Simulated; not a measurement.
# V_Cd in CdSe (P6_3mc), charge 0, part 2 of 2

How does the lattice of CdSe (P6_3mc) respond to V_Cd at charge 0, and which states lie at the filling edge? The model is a cell of 72 host atoms with 1 Cd taken out.

Plane-wave PAW DFT, r2SCAN; relaxation and single points of a defect supercell.

So far: The structure; Relaxation, r2SCAN.

**3. Single point on the relaxed structure**

Level of this step: plane-wave PAW DFT, r2SCAN; single point of a neutral defect supercell on the structure relaxed with r2SCAN; PAW set soft_1.

Defect states can disperse in a cell of this size, so the energy is taken again at a 2×2×2 shifted mesh, on the relaxed structure. This run also reports how far each state near the gap is spread, and the spin density at the nuclei.

The sampling is now a 2×2×2 shifted mesh.

q0_M2.point/input.yaml reads:

```yaml
crystal:
  checkpoint: "../q0_M2.relax.run"
  host: checkpoint
basis:
  ecutwfc: 500
  xc_grid: 2
hamiltonian:
  xc: r2scan
  pseudopotentials: { kind: paw, paw: { folder: soft_1 } }
kpoints:
  mp_grid: { grid: [2, 2, 2], shift: [0.5, 0.5, 0.5] }
magnetization:
  spin_polarized: true
  initial_magnetization: 2
  spin_locking: { lock_magnetization: hard }
scf:
  occupations: { method: fermi_dirac, width: 0.01 }
  max_iter: 100
output:
  forces: true
  eigenvalues: true
  charged_corrections:
    epsilon: [8.02, 8.02, 8.09]
    static_epsilon: [11.43, 11.43, 12.09]
    defect_position: [0.444444, 0.555556, 0.500029]
  eigenstates: { localisation: true }
  populations: true
  efg: {}
  band_densities: [{ bands: [v1, v1] }, { bands: [c1, c1] }]
  write_density: true
  write_potential: true
  volumetric_format: npy
  elf: true
checkpoint:
  read: "../q0_M2.relax.run"
  write: "../q0_M2.point.run"
  compress: false
  write_wavefunctions: false
  write_every: 100000
```

Launch:

```
$ dft run input.yaml --threads 6 --pin off --max-ram 37683MiB --backend cuda --events-out ev --progress --plain --runs-dir out
```

Numbers of over 12 decimals in the logs are rounded to 6 here.

Log:

```text
[...]
crystal.checkpoint: the structure is that of <dir>, a `relax` run, at its step 6: its result, under r2scan at a charge of 0 e; 71 atoms read, 0 with a starting moment; crystal.structure_sha256 for this input is
Cd: output.efg is read without spin–orbit coupling, which moves field gradients at and beside such atoms by some per cent and up to a factor of two; PAW files take it under magnetization.noncollinear and magnetization.spin_orbit
[...]
concurrent solve slots: 4 of 6 are kept, ahead of what memory takes: no pass of the eigensolver takes more rounds on 4
[...]
GPU FFT provider: cuFFT
GPU libraries: cuBLAS 13.8.2, cuFFT 12.4.0, cuSOLVER 12.3.4
Crystal: 71 atoms, lattice volume = 2079.577 Å³
Basis set: ecut = 500 eV, 52785 PW (Γ), exchange–correlation on 192×192×216 points (8 copies of the dense FFT grid, shifted against one another)
Bands: 767, of which v1, the nominal top of the filled ones, is band 638 counted from 1 (637 counted from 0)
Symmetry: 1 space group operations
[...]
k-points: 4 of 8 (time reversal used)
[...]
Stability of the state it starts from, as read at its close in the collinear treatment: not read, because the mixer in use, unlike msr1, does not test its closes by its own steps (another_mixer); its run was given moments
Starting moments: Σ|m| = 2 μB on 71 of 71 sites; this step starts from the density that it was given
[...]
GPU buffer pool allocated for 995328 grid points (all kernels)
[...]
SCF iter  16: F=-486652.640815 eV  HF=-486652.640815 eV  |F-HF|=1.65e-8  |Δ(HF+E_count)|=   9.66e-9  Δρ=5.06e-7 (↑4.56e-7 ↓5.06e-7)  dr2=1.96e-8  dr2_τ=7.67e-11  dr2_m=4.90e-10  M=2.000 μB ∫|m|=2.248 μB  ethr=3.03e-12  ⟨swp⟩=10.8  Hψ=38921  notcnv=0
SCF 1 converged in 16 iterations: F = -486652.640815 eV  dr2 = 1.96e-8
[...]
this state was not tested for a lower state beside it, because the mixer in use, unlike msr1, does not test its closes by its own steps (another_mixer; see scf.mixing.algorithm and scf.lower_state_search)
SCF converged after 16 iterations
Magnetization: 2.0000 μB (639.0000 up, 637.0000 down)
Absolute magnetization: 2.2165 μB (∫|ρ↑−ρ↓|, with the PAW one-centre terms)
[...]
Per-site moments (μB) at R_I (Å): [(0.00134463, 1.096950), (0.000960024, 1.097006), (0.018552, 1.095814), [... 68 left out ...]
Free energy (F): -486652.640815 eV
[...]
Internal energy: -486652.640579 eV  (E = F + TS)
E sigma→0 (E₀):  -486652.640697 eV
Entropy (-TS):   -0.000236 eV (-0.003 meV/atom)
Fermi energy:    6.346501 (↑ 7.307223, ↓ 6.308487) eV
[...]
--- Forces (eV/Å), atoms counted from 1 ---
  atom   1  Cd     0.01660428     0.02589505    -0.02198217
  atom   2  Cd     0.00437374     0.00353324     0.01676472
  [... 2 atoms left out ...]
  atom   5  Cd     0.05545665    -0.04381506     0.07000931
  [... 4 atoms left out ...]
  atom  10  Cd    -0.00009067     0.03814361    -0.01959556
  [... 1 atom left out ...]
  atom  12  Se    -0.01719704    -0.00616861    -0.02815678
  [... 1 atom left out ...]
  atom  14  Cd     0.04273772     0.05837449     0.02376123
  [... 21 atoms left out ...]
  atom  36  Se    -0.00971426     0.00108126    -0.01858380
  [... 1 atom left out ...]
  atom  38  Se     0.01342542    -0.04517946     0.00456927
  [... 2 atoms left out ...]
  atom  41  Cd    -0.03901440     0.01858789     0.04648613
  [... 1 atom left out ...]
  atom  43  Se     0.00515911     0.02549564    -0.05102005
  atom  44  Cd     0.01731863     0.00755079     0.00772441
  [... 23 atoms left out ...]
  atom  68  Cd     0.05548834    -0.04628763     0.05121678
  [... 3 atoms left out ...]
  max |Σ_I F_I| component: 8.07e-3 eV/Å
--- PAW observables at the nuclei: V_zz in 10²¹ V/m², potentials from the cell's mean, atoms counted from 1 ---
  [... 8 lines on atoms farther from the defect left out ...]
  atom   5  Cd V_zz =    -4.401822   η = 0.1271   by run symmetry: allowed
            electrostatic potential = -7703.888778 V   contact ρ = 1092717.089820 e/Å³   contact ρ_s (e/Å³): all electrons -0.639381, valence -0.608925
  [... 8 lines on atoms farther from the defect left out ...]
  atom  10  Cd V_zz =    -4.260249   η = 0.1439   by run symmetry: allowed
[...]
atom  12  Se V_zz =    -0.830459   η = 0.2847   by run symmetry: allowed
[...]
atom  14  Cd V_zz =    +2.511487   η = 0.7722   by run symmetry: allowed
[...]
atom  36  Se V_zz =    +4.507697   η = 0.1754   by run symmetry: allowed
[...]
atom  38  Se V_zz =    +5.244713   η = 0.0766   by run symmetry: allowed
[...]
atom  41  Cd V_zz =    -3.230063   η = 0.6271   by run symmetry: allowed
[...]
atom  43  Se V_zz =    +0.980666   η = 0.1258   by run symmetry: allowed
[...]
atom  44  Cd V_zz =    -3.133398   η = 0.4335   by run symmetry: allowed
[...]
atom  68  Cd V_zz =    -4.114798   η = 0.1039   by run symmetry: allowed
[...]
--- Band table (eV; the first three rows and the last of 8) ---
[...]
[... further k-points left out ...]
--- Löwdin populations: 71 sites ---
  site symbol       q [e]    m [muB]
     0     Cd     18.7364    -0.0003
     1     Cd     18.7373    -0.0003
  [... 2 atoms left out ...]
     4     Cd     18.7416    -0.0011
  [... 4 atoms left out ...]
     9     Cd     18.7433    -0.0006
  [... 1 atom left out ...]
    11     Se     16.9058     0.2203
  [... 1 atom left out ...]
    13     Cd     18.7378    -0.0005
  [... 21 atoms left out ...]
    35     Se     16.8803     0.3306
  [... 1 atom left out ...]
    37     Se     16.8673     0.3344
  [... 2 atoms left out ...]
    40     Cd     18.7417    -0.0005
  [... 1 atom left out ...]
    42     Se     16.8973     0.2454
    43     Cd     18.7404    -0.0009
  [... 23 atoms left out ...]
    67     Cd     18.7410    -0.0012
  [... 3 atoms left out ...]
  spilling = 0.004888 (of n_electrons = 1276.000000)
--- Band densities, each state counted as filled ---
  window                                       electrons  max residual (eV)  cut levels
  bands: [v1, v1]                    1.000000 + 1.000000             1.2e-4           0
  bands: [c1, c1]                    1.000000 + 1.000000             1.4e-4           0
```

Run time: 73 s. Hardware: 1 × NVIDIA H100 80GB HBM3 with 6 threads of AMD EPYC 7R13 (Zen 3), shared host; peak memory 8.6 GiB; 5.4 min of CPU time.

Under r2SCAN at a 2×2×2 shifted mesh the largest force component on this structure is 0.08 eV/Å.

From eigenstates.tsv, first k-point; energies on the run's zero. The participation number counts the atoms that a state is spread over, of 71; bands count from 0.

```csv
spin,band,energy (eV),occupation,participation,largest share on,share
down,631,5.910,1.00,35.8,Se43,0.07
down,632,6.001,1.00,41.2,Se15,0.05
down,633,6.022,1.00,44.7,Se39,0.05
down,634,6.082,1.00,41.1,Se43,0.07
down,635,6.131,1.00,43.4,Se36,0.05
down,636,6.184,1.00,21.1,Se12,0.16
down,637,6.367,0.00,8.2,Se38,0.32
down,638,6.416,0.00,8.0,Se36,0.31
down,639,8.776,0.00,70.2,Cd17,0.02
down,640,9.311,0.00,59.5,Cd61,0.03
down,641,9.373,0.00,58.3,Cd33,0.04
up,633,5.977,1.00,47.7,Se31,0.04
up,634,6.004,1.00,44.0,Se43,0.05
up,635,6.028,1.00,43.0,Se43,0.06
up,636,6.041,1.00,35.5,Se12,0.09
up,637,6.167,1.00,44.6,Se38,0.06
up,638,6.213,1.00,44.6,Se36,0.06
up,639,8.753,0.00,70.4,Cd49,0.02
up,640,9.292,0.00,59.6,Cd26,0.03
up,641,9.349,0.00,58.2,Cd33,0.04
up,642,9.583,0.00,67.7,Cd2,0.02
up,643,9.747,0.00,62.6,Cd25,0.03
```

Under r2SCAN at the first k-point of a 2×2×2 shifted mesh, the highest filled state is spin up, spread over 45 of 71 atoms, and the lowest empty one, 0.15 eV above it, is spin down, spread over 8 of 71 atoms.

Löwdin populations of the atoms near the centre, and their excess over far atoms of the same element, which can also hold differences between inequivalent host sites (the log counts sites from 0):

```csv
atom,distance from the centre (Å),electrons,excess
Se43,2.45,16.897,-0.176
Se12,2.45,16.906,-0.168
Se38,2.53,16.867,-0.206
Se36,2.58,16.880,-0.193
Cd41,4.20,18.742,0.006
Cd10,4.22,18.743,0.008
Cd14,4.25,18.738,0.002
Cd44,4.26,18.740,0.005
```

The largest moments in the atoms' spheres: Se38 0.21, Se36 0.21, Se43 0.15, Se12 0.14, Se28 0.05, Se59 0.05 μB.

Contact couplings A = (2/3) μ0 ge μB gN μN ρs / (2S h), for each element's most abundant magnetic isotope:

```csv
atom,isotope,distance from the centre (Å),contact spin density (e/Å³),A (MHz)
Se38,77Se,2.53,0.997,63.2
Cd60,111Cd,4.30,-0.757,53.4
Cd29,111Cd,4.30,-0.757,53.4
Se36,77Se,2.58,0.793,50.3
Se43,77Se,2.45,0.758,48.1
Cd34,111Cd,4.28,-0.677,47.8
Cd68,111Cd,4.26,-0.673,47.5
Cd44,111Cd,4.26,-0.652,46.0
Cd5,111Cd,4.26,-0.639,45.1
Cd13,111Cd,4.26,-0.618,43.6
```

Spin density in the ac plane at fractional y = 0.556, through the centre, with atoms of Cd and Se within 0.45 Å of it.

Ten even steps from '0' (-2.11 × 1e-2 e/Å³) to '9' (8.56 × 1e-2 e/Å³), each cell a mean:
```
1112221112221112221111221112222111222
1111211112222111221122221111221112222
1111111122222111111112222111111111111
1111111111111112221111111111111111111
1111111111111222222221111111111111111
2222222211112235654321111122222221111
2222222221112247885322111222222222111
2222122221111233013221111222112222111
1222222221112258996322111222222221111
1112222111112235664222111112221111111
1112222111122222222222211112222111111
1122222212222221112222221122222112222
2122222122233222122233321112222122222
2211111222223222122233322111111122222
2211111222222221112222221111111122222
1111111111111111111111111111111111111
1112211111111112222111111111222111111
1222222211111222222221111122222221111
2222222221112222222221112222222221111
2222122221112222122221112222112222111
2222222221112222222221112222222222111
2222221111111222222211111112222221111
1111211111111111211111111111221111111
1122221112211112222111222112222111111
```
Columns run along a (13.0 Å), rows up along c (14.2 Å). Atoms in or near the plane, at fractional coordinates: Cd at (0.11, 0.00), Se at (0.11, 0.19), Cd at (0.12, 0.50), Se at (0.11, 0.69), Cd at (0.44, 0.00), Se at (0.44, 0.19), Se at (0.45, 0.68), Cd at (0.78, 0.00), Se at (0.78, 0.19), Cd at (0.77, 0.50), Se at (0.78, 0.69).

ELF in the ac plane at fractional y = 0.556, through the centre, with atoms of Cd and Se within 0.45 Å of it. It is the smooth field of the valence electrons, not physical close to the nuclei.

Ten even steps from '0' (0.01) to '9' (0.85), each cell a mean:
```
3236753236764135763236775224774225776
4212321257876212321247876312322136777
3100001246664210000145665310000135665
1000000012221000000012221000000001222
0123332101111112222111111012332111111
2578887421111367777421111368888631111
5886579841113688678842112698658973111
6883158851114895137973113797226984112
5898888741014898779962002688888873001
1455554310001478998630000245555421000
0123332111110012332000000112332110000
1236974224665300000024542135985312443
3135863237888620000368875224774225776
5212322257888720000368886312332136787
4100111235666410000246664210110135666
1000000012221000000012221000000001222
0123332111111112332101111112332111111
2578887521111478887521111368888631111
4886579841113797568852112698558962111
6884148862015885138973114797226984112
5788888741014788888852002689888863001
1345554310001345555320000245555420000
1123332100000123332110000112332110000
1247974213431136984212432135995312443
```
Columns run along a (13.0 Å), rows up along c (14.2 Å). Atoms in or near the plane, at fractional coordinates: Cd at (0.11, 0.00), Se at (0.11, 0.19), Cd at (0.12, 0.50), Se at (0.11, 0.69), Cd at (0.44, 0.00), Se at (0.44, 0.19), Se at (0.45, 0.68), Cd at (0.78, 0.00), Se at (0.78, 0.19), Cd at (0.77, 0.50), Se at (0.78, 0.69).

Electrostatic potential energy in the ac plane at fractional y = 0.556, through the centre, with atoms of Cd and Se within 0.45 Å of it. With pseudopotentials it is smooth inside the atoms' cores, unlike the true potential.

Values in eV, 13 rows by 16 columns, each cell a mean:
```
  5 -11  -9   7   9   8  -7 -12   3   9   9  -2 -13  -3   8   9
 11  10  10  11  10  11  10  10  11  10  10  11  10  10  11  10
 10  10  10  10   9  10  11  11  11   9   9  11  10  10   9   9
  5  -2  -2   7   7   8  -1  -1   4   7   8   1   0  -1   8   8
  6  -2  -2   8  11  10  -2   0   3  11  11   2   0   0  10  11
  9  -2  -2   9  12  12  11  10  12  12  11   4  -4   4  11  11
  3 -18 -17   3   9  11  13  13  12  11   9  -8 -19  -9   9  10
  9   2   2   9   8  10  12  13  12   9   9   7   0   6   9   9
 11  11  11  11  10  11  12  12  11  10  10  11  11  11  11  10
  8   2   3   8   7   9   4   1   8   7   8   6   1   6   8   7
  4   0  -2   6  10   8  -3   3   1  10   9  -3   6  -4   9   9
  9   1   2  10  11  11   3   0   9  11  11   7  -1   6  11  11
  3 -15 -13   6  11   8 -11 -16   1  11  10  -5 -16  -6  10  11
```
Columns run along a (13.0 Å; values clipped at the 3rd and 97th percentile), rows up along c (14.2 Å). Atoms in or near the plane, at fractional coordinates: Cd at (0.11, 0.00), Se at (0.11, 0.19), Cd at (0.12, 0.50), Se at (0.11, 0.69), Cd at (0.44, 0.00), Se at (0.44, 0.19), Se at (0.45, 0.68), Cd at (0.78, 0.00), Se at (0.78, 0.19), Cd at (0.77, 0.50), Se at (0.78, 0.69).

From the caveats of place-levels on the r2SCAN run of this state at a 2×2×2 shifted mesh, each cut to its opening words:

- charge 0 (2 μB): its displacements don't fall off away from the defect: farther atoms stand 0.018 Å off the host's places
- charge 0 (2 μB): flagged: stability check not made

**4. Outcome**

| Item | Value |
| --- | --- |
| charge | 0 |
| total moment | 2.00 μB, locked in the input |
| energy gained in the first finished relaxation of this state as set up | 0.62 eV, from the randomly displaced start |
| largest displacement from the ideal sites | 0.21 Å |
| atoms nearest to the centre | Se 2.45, Se 2.45, Se 2.53, Se 2.58, Cd 4.20, Cd 4.22, Cd 4.25, Cd 4.26, Cd 4.26, Cd 4.26, Cd 4.26, Cd 4.26, Cd 4.27 Å |
| highest filled state at the first k-point | spin up, spread over 45 of 71 atoms |
| lowest empty state at the first k-point | 0.15 eV above it, spin down, spread over 8 of 71 atoms |
| largest moment in an atom's sphere | 0.21 μB on Se38; 1 other comes within a tenth of that |

In words: At charge 0 the cell relaxes by 0.62 eV from its start (a figure that depends in part on that start) in its first finished relaxation; after the last one (r2SCAN) atoms stand up to 0.21 Å from the ideal sites; at the first k-point the highest filled state is spread over 45 of 71 atoms and the lowest empty one lies 0.15 eV above it. place-levels (r2SCAN) holds charge 0 at 2 μB (lowest) and 0 μB (0.01 eV over the lowest), and puts (+1/0) at 0.00 eV (with band filling) and (0/−1) at 0.11 eV above the valence top, with a gap of 1.10 eV. The energy fell by 0.623 eV from the randomly displaced start; against the sites as typed, Se12 ends farthest off, by 0.21 Å, once the mean shift is taken out. Under r2SCAN the spin or a carrier reads as spread out; as far as it is, those hyperfine couplings shrink as the cell grows and aren't those of a centre alone. What this leaves open: r2SCAN makes the gap too small and tends to spread out bound carriers; spin–orbit coupling, which can matter with heavy atoms, is left out.

[Logs are printed without paths, hosts, clocks, repeated set-up lines and the standing remarks that a program may print on its own settings, such as how far it seeks lower states.]

[Hosts, paths, dates, database ids (printed as entryN), source tags and the programs' standing remarks are cut or masked in the printed files.]

[A defect's name tells the site on which it was built; relaxed atoms can leave that site.]

[For some hosts the program warned that the k-mesh of the response run may be too coarse for force constants and the static dielectric constant; such warnings are not shown here.]
